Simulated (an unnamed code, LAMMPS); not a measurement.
**Glassy CaAl2Si6O16 (125 atoms) in motion**

Aim: follow glassy CaAl2Si6O16 (125 atoms) for a short time with forces from DFT, then look at structure and electrons in the last frame.

Program: the unnamed code. Level of theory: Kohn-Sham DFT, PBE, PAW (set soft_2), plane waves. Results are calculated unless marked as measured.

**What experiment says.** A Ca0.125Al0.25Si0.75O2 glass plate was measured by high-energy x-ray diffraction at 20 K and the Ca-O distance was fitted in the PDF (“Polyhedral units and network connectivity in calcium aluminosilicate glasses from high-energy x-ray diffraction”, 2000, arxiv:cond-mat/0007490): nearest Ca–O distance 2.32 Å; number of O about Ca 5.3.

### Step 1. The starting structure

The cell holds 125 atoms: 10 Al, 5 Ca, 80 O and 30 Si. Its edges and angles: a = 11.726 Å, b = 11.726 Å, c = 11.726 Å, α = 90.0°, β = 90.0°, γ = 90.0°. 125 atoms (10 Al, 5 Ca, 80 O, 30 Si) placed at random at 2.61 g/cm³, melted at 4500 K for 20 ps at fixed volume with the Morse and Coulomb pair potential with partial charges (Pedone, Malavasi, Menziani, Cormack and Segre, J. Phys. Chem. B 110, 11780 (2006)). Quenched from 4500 K to 300 K at 10 K/ps and fixed volume, held 20 ps at zero pressure.

Limits known from the start: The quench rate of 10 K/ps is many orders above laboratory rates, so the cell is likely richer in defects and strain than a real sample. The starting topology of bonds comes from the classical model. Sampling is at Γ alone, for a cell whose shortest periodic width is 12 Å.

### Step 2. The classical run that made the cell

A classical potential makes the cell.

This step: classical MD, Morse and Coulomb pair potential with partial charges (Pedone, Malavasi, Menziani, Cormack and Segre, J. Phys. Chem. B 110, 11780 (2006)) (LAMMPS 22 Jul 2025 - Update 4).

File in.lmp:

```
# melt-quench of Al10Ca5O80Si30
units metal
atom_style charge
boundary p p p
region box block 0 11.8170 0 11.8170 0 11.8170
create_box 4 box
mass 1 26.9815   # Al
mass 2 40.0780   # Ca
mass 3 15.9990   # O
mass 4 28.0850   # Si
create_atoms 1 random 10 25586 NULL overlap 1.5 maxtry 2000
create_atoms 2 random 5 25593 NULL overlap 1.5 maxtry 2000
create_atoms 3 random 80 25600 NULL overlap 1.5 maxtry 2000
create_atoms 4 random 30 25607 NULL overlap 1.5 maxtry 2000
pair_style hybrid/overlay pedone 5.5 coul/long 8.0
pair_coeff * * coul/long
pair_coeff 1 3 pedone 0.361581 1.900442 2.164818 0.9   # Al-O
pair_coeff 2 3 pedone 0.030211 2.241334 2.923245 5   # Ca-O
pair_coeff 3 3 pedone 0.042395 1.379316 3.618701 22   # O-O
pair_coeff 3 4 pedone 0.340554 2.006700 2.100000 1   # Si-O
set type 1 charge 1.8
set type 2 charge 1.2
set type 3 charge -1.2
set type 4 charge 2.4
kspace_style pppm 1.0e-4
neigh_modify delay 0 every 1 check yes
thermo_style custom step time temp pe press density
thermo_modify norm yes
timestep 0.002
thermo 100
min_style cg
minimize 1e-4 1e-4 200 2000
reset_timestep 0
velocity all create 4500 25587 mom yes dist gaussian
# [... 11 lines left out ...]
fix md all nvt temp 4500 300 0.2
run 210000 post no
unfix md
thermo 3333
fix md all npt temp 300 300 0.2 iso 0 0 2
run 10000 post no
unfix md
write_dump all custom glass.dump id type xs ys zs modify sort id
```

On the command line:

```console
$ lmp -in in.lmp -log none -nocite
```

Numbers of over 12 decimals in the logs are rounded to 6 here.

The program printed:

```text
LAMMPS (22 Jul 2025 - Update 4)
Created orthogonal box = (0 0 0) to (11.817 11.817 11.817)
Created 10 atoms
Created 5 atoms
Created 80 atoms
Created 30 atoms
PPPM initialization ...
  G vector (1/distance) = 0.37491746
  grid = 12 12 12
  estimated relative force accuracy = 8.9291765e-05
   Step          Time           Temp          PotEng         Press         Density
         0   0              0             -2.1859784      605761.18      2.6090081
        79   0.158          0             -15.887874      6759.0075      2.6090081
79 steps with 125 atoms
Minimization stats:
  Stopping criterion = energy tolerance
  Energy initial, next-to-last, final =
     -2.18597844248132  -15.8863668383209  -15.8878739899502
  Force two-norm initial, final = 371.85918 2.7967056
  Iterations, force evaluations = 79 96
   Step          Time           Temp          PotEng         Press         Density
         0   0              4500          -15.887874      53446.036      2.6090081
       500   1              1943.9787     -15.663026     -4626.2345      2.6090081
      1000   2              2071.7762     -15.719933      4642.6894      2.6090081
1000 steps with 125 atoms
   Step          Time           Temp          PotEng         Press         Density
      1000   2              2071.7762     -15.719933      4642.6894      2.6090081
      1666   3.332          5238.2621     -15.229834      40460.283      2.6090081
      3332   6.664          4177.0176     -15.233495      13839.471      2.6090081
      4998   9.996          4150.9487     -15.40788      -6624.8278      2.6090081
      6664   13.328         4750.1903     -15.304482      4311.4245      2.6090081
      8330   16.66          4948.1248     -15.183005      64354.89       2.6090081
      9996   19.992         5197.4267     -15.256459      44894.156      2.6090081
[... 1 line left out ...]
10000 steps with 125 atoms
   Step          Time           Temp          PotEng         Press         Density
[... 12 lines left out ...]
210000 steps with 125 atoms
   Step          Time           Temp          PotEng         Press         Density
[... 1 line left out ...]
    223311   446.622        310.64408     -16.082832     -10256.43       2.6919042
    226644   453.288        286.81219     -16.080553     -4131.3463      2.6989244
    229977   459.954        283.50527     -16.086739     -2975.9597      2.6896652
    231000   462            330.51507     -16.084179     -4583.0195      2.6705351
10000 steps with 125 atoms
```

### Step 3. Single point at the start

The forces at the start show how far the geometry lies from a minimum of this functional.

File input.yaml:

```yaml
crystal:
  lattice:
    - [11.72554, 0.0, 0.0]
    - [0.0, 11.72554, 0.0]
    - [0.0, 0.0, 11.72554]
  atoms:
    - { symbol: Al, position: [0.76085, 0.10035, 0.12857] }
    - { symbol: Al, position: [0.00569, 0.9103, 0.93027] }
    - { symbol: Al, position: [0.98904, 0.31909, 0.7613] }
    - { symbol: Al, position: [0.62831, 0.0934, 0.70774] }
    - { symbol: Al, position: [0.47951, 0.76032, 0.54974] }
    - { symbol: Al, position: [0.38191, 0.25031, 0.50496] }
    - { symbol: Al, position: [0.46913, 0.75401, 0.19727] }
    - { symbol: Al, position: [0.10916, 0.97727, 0.41036] }
    - { symbol: Al, position: [0.62325, 0.53986, 0.27877] }
    - { symbol: Al, position: [0.29502, 0.97289, 0.2115] }
    - { symbol: Ca, position: [0.03524, 0.05693, 0.70965] }
    - { symbol: Ca, position: [0.86949, 0.65821, 0.10264] }
    - { symbol: Ca, position: [0.67912, 0.78198, 0.34065] }
    - { symbol: Ca, position: [0.70604, 0.32885, 0.90317] }
    - { symbol: Ca, position: [0.96337, 0.92637, 0.18447] }
    - { symbol: O, position: [0.40918, 0.04969, 0.19673] }
    - { symbol: O, position: [0.68572, 0.77395, 0.98902] }
    - { symbol: O, position: [0.31056, 0.80523, 0.88333] }
    - { symbol: O, position: [0.4155, 0.34758, 0.04116] }
    - { symbol: O, position: [0.34833, 0.75957, 0.48068] }
    - { symbol: O, position: [0.13235, 0.96893, 0.88287] }
    - { symbol: O, position: [0.92491, 0.90875, 0.80341] }
    - { symbol: O, position: [0.86634, 0.26652, 0.4035] }
    - { symbol: O, position: [0.5141, 0.03474, 0.78307] }
    - { symbol: O, position: [0.39058, 0.59432, 0.88818] }
    - { symbol: O, position: [0.19462, 0.04918, 0.30649] }
    - { symbol: O, position: [0.94697, 0.1924, 0.8419] }
    - { symbol: O, position: [0.40795, 0.72402, 0.06604] }
    - { symbol: O, position: [0.21328, 0.15861, 0.71151] }
    - { symbol: O, position: [0.86986, 0.0979, 0.54145] }
    - { symbol: O, position: [0.51871, 0.65549, 0.28828] }
    - { symbol: O, position: [0.05719, 0.5659, 0.16961] }
    [... 87 atom lines left out ...]
    - { symbol: Si, position: [0.26778, 0.05387, 0.6268] }
    - { symbol: Si, position: [0.28315, 0.50736, 0.33841] }
    - { symbol: Si, position: [0.81102, 0.90266, 0.73124] }
    - { symbol: Si, position: [0.1892, 0.19879, 0.31454] }
    - { symbol: Si, position: [0.11271, 0.54728, 0.04127] }
    - { symbol: Si, position: [0.92768, 0.54709, 0.84501] }
kpoints:
  mp_grid: { grid: [1, 1, 1] }
hamiltonian:
  xc: pbe
scf:
  occupations: { method: fixed }
output:
  forces: true
```

On the command line:

```console
$ dft run input.yaml --threads 4 --pin off --max-ram 8192MiB --backend cpu --events-out ev --progress --plain --runs-dir out
```

The program printed:

```text
Engine: dft, aarch64-unknown-linux-gnu
Pseudopotentials: kind: paw
Pseudopotential: Al, paw, valence charge 3, recommended cutoff 420 eV (normal), Al.paw
Pseudopotential: Ca, paw, valence charge 10, recommended cutoff 420 eV (normal), Ca.paw
Pseudopotential: O, paw, valence charge 6, recommended cutoff 420 eV (normal), O.paw
Pseudopotential: Si, paw, valence charge 4, recommended cutoff 420 eV (normal), Si.paw
[... 5 lines on functional and potentials left out ...]
Crystal: 125 atoms, lattice volume = 1612.124 Å³
Basis set: ecut = 420 eV, 31439 PW (Γ), exchange–correlation on 160×160×160 points (8 copies of the dense FFT grid, shifted against one another)
Bands: 465, of which v1, the nominal top of the filled ones, is band 340 counted from 1 (339 counted from 0)
Symmetry: 1 space group operations
Space group: P1 (ITA 1), of the structure as read, at distance tolerance 1.2e-4 Å
k-points: 1
[... 9 lines on functional and potentials left out ...]
Initial density: superposition of atomic densities (neutral atoms: chi_scale 0, normalization atom), corrected by the library's trained network
Initial wavefunctions: pseudopotential atomic-orbital guess
Functional: x = pbe(κ = 0.804, μ = 0.219515), c = pbe(β = 0.066725)
SCF iter   1: F=—  HF=-79068.278024 eV  |F-HF|=—  |Δ(HF+E_count)|=         —  Δρ=2.28e-3  dr2=1.54e-1  ethr=1.77e-3  ⟨swp⟩=7.0  Hψ=1647  notcnv=0  defer=123
preconditioner: auto → Resta (q_TF=auto, 2.363 Å⁻¹)  ε∞=3.1  [insulator: Δε(μ)=3.072 eV  Ē_g=16.490 eV  n_scr=364 (ndim 8)  ℏωp=23.9 eV  f_vac=0.119  ε∞_Penn≈3.1]
SCF iter   2: F=—  HF=-79068.267559 eV  |F-HF|=—  |Δ(HF+E_count)|=   1.05e-2  Δρ=1.21e-3  dr2=3.93e-2  ethr=2.26e-5  ⟨swp⟩=6.0  Hψ=724  notcnv=0  defer=123
SCF iter   3: F=—  HF=-79068.265215 eV  |F-HF|=—  |Δ(HF+E_count)|=   2.34e-3  Δρ=6.37e-4  dr2=1.09e-2  ethr=5.78e-6  ⟨swp⟩=5.0  Hψ=670  notcnv=0  defer=104
automatic band count: iteration 3 solves 446 bands in place of 465: the levels show a gap, and the empty bands left out lie too high to hold charge; the band table lists the bands solved (type scf.n_extra_bands for more)
SCF iter   4: F=—  HF=-79068.263224 eV  |F-HF|=—  |Δ(HF+E_count)|=   1.99e-3  Δρ=2.37e-4  dr2=9.67e-4  ethr=1.60e-6  ⟨swp⟩=4.0  Hψ=594  notcnv=0  defer=104
SCF iter   5: F=—  HF=-79068.263201 eV  |F-HF|=—  |Δ(HF+E_count)|=   2.34e-5  Δρ=1.38e-4  dr2=2.74e-4  ethr=1.42e-7  ⟨swp⟩=3.0  Hψ=591  notcnv=0  defer=104
SCF iter   6: F=—  HF=-79068.263219 eV  |F-HF|=—  |Δ(HF+E_count)|=   1.83e-5  Δρ=3.79e-5  dr2=2.21e-5  ethr=4.03e-8  ⟨swp⟩=3.0  Hψ=592  notcnv=0  defer=104
SCF iter   7: F=—  HF=-79068.262791 eV  |F-HF|=—  |Δ(HF+E_count)|=   4.28e-4  Δρ=1.79e-5  dr2=4.51e-6  ethr=3.26e-9  ⟨swp⟩=3.0  Hψ=780  notcnv=0  defer=104
SCF iter   8: F=—  HF=-79068.262793 eV  |F-HF|=—  |Δ(HF+E_count)|=   2.47e-6  Δρ=7.68e-6  dr2=9.30e-7  ethr=6.63e-10  ⟨swp⟩=3.0  Hψ=592  notcnv=0  defer=104
SCF iter   9: F=—  HF=-79068.262794 eV  |F-HF|=—  |Δ(HF+E_count)|=   6.53e-7  Δρ=2.78e-6  dr2=1.16e-7  ethr=1.37e-10  ⟨swp⟩=3.0  Hψ=680  notcnv=0  defer=104
SCF iter  10: F=-79068.262794 eV  HF=-79068.262794 eV  |F-HF|=9.72e-9  |Δ(HF+E_count)|=   5.87e-8  Δρ=1.33e-6  dr2=2.55e-8  ethr=1.47e-11  ⟨swp⟩=4.0  Hψ=1193  notcnv=0
SCF 1 converged in 10 iterations: F = -79068.262794 eV  dr2 = 2.55e-8
  greatest PAW one-centre occupation: 0.995 electrons in one spin orbital (limit 2), on the Ca atom at site 12 (counted from 0), in its partial waves of l = 0
SCF converged after 10 iterations
Free energy (F): -79068.262794 eV
Harris-Foulkes:  -79068.262794 eV  (|F-HF|=9.72e-9)
Internal energy: -79068.262794 eV  (E = F + TS)
E sigma→0 (E₀):  -79068.262794 eV
Fermi energy:    4.817332 eV
--- Per-component energies (eV) ---
  E_band       = -3059.129418
  E_kinetic    = 17315.695302
  E_local      = -44248.080223  (includes V_loc(G=0)·N_el)
  E_nonlocal   = 4994.559582
  E_hartree    = 16228.380243
  E_xc         = -8720.792066
  E_vxc        = -10184.702651  (∫ρ·V_xc dr)
  E_paw        = -37084.976782  (= ΣΔE_a)
  E_vpaw       = -3393.567705  (= ΣTr[D̂ρ^β])
  E_aug_tail   = 0.205516  (compensation charges beyond the density's cutoff)
  E_ewald      = -27553.254364
  E_smearing   = -0.000000  (= −TS)
  E_closure    = -0.000000  (closes the sum)
  Σ components = -79068.262794   (vs F -79068.262794, Δ=0.00e0)
--- Forces (eV/Å), atoms counted from 1 ---
  atom   1  Al    -0.49423639     0.71704377     0.16966118
  atom   2  Al    -1.26255447    -0.06020358     0.32292727
  atom   3  Al    -0.21131885    -1.06023909     1.07700092
  atom   4  Al    -1.08510142     0.07604149     0.68338909
  atom   5  Al     0.09259678     1.04771460    -0.85603731
  atom   6  Al    -1.51788125    -0.25649450    -0.35356744
  atom   7  Al    -1.96355352    -0.09450859    -0.37786122
  atom   8  Al     1.16516770    -0.58131355     0.84548145
  atom   9  Al    -0.52069500     0.98465457     0.07941791
  atom  10  Al    -2.08180332    -0.44137273     0.13946799
  atom  11  Ca    -0.89447045     0.04740401    -0.01195983
  atom  12  Ca    -0.28659193    -0.00626996     0.14921173
  atom  13  Ca     0.80368270    -1.01732581     0.38499843
  atom  14  Ca     0.36323531    -0.82770822    -0.53041078
[...]
atom 124  Si     0.52656873    -3.02933288     0.99991885
  atom 125  Si     1.63445887     1.18864851     0.95043772
  max |Σ_I F_I| component: 2.00e-4 eV/Å
```

Elapsed: 21 s, on 4 threads of Arm Neoverse V1, shared host; peak memory 2.1 GiB; 80 s of CPU time.

Read from the output:

* free energy: -79068.2628 eV
* free energy per atom: -632.5461 eV/atom
* SCF cycles: 10
* r.m.s. force component: 1.293 eV/Å
* longest force: 6.305 eV/Å
* Fermi energy: 4.817 eV

The r.m.s. force component of 1.3 eV/Å sets the starting point.

Neighbours are counted within 2.12 Å (O-Si), 2.48 Å (O-Al), 2.83 Å (O-Ca).

Length of the force by element and coordination:

```csv
element,coordination,atoms,mean length of the force (eV/Å),spread,least,most
Al,all,10,1.47,0.358,0.887,2.13
Ca,all,5,0.835,0.363,0.323,1.35
Ca,4,1,0.555,0,0.555,0.555
Ca,5,2,0.686,0.362,0.323,1.05
Ca,6,2,1.12,0.228,0.896,1.35
O,all,80,1.75,0.894,0.292,4.15
O,2,54,1.82,0.960,0.465,4.15
O,3,26,1.59,0.713,0.292,3.18
Si,all,30,2.80,1.36,0.508,6.30
```

[end of part 1 of 3]

[Logs are printed without paths, hosts, clocks, repeated set-up lines and the standing remarks that a program may print on its own settings, such as how far it seeks lower states.]

[Hosts, paths, dates, database ids (printed as entryN), source tags and the programs' standing remarks are cut or masked in the printed files.]
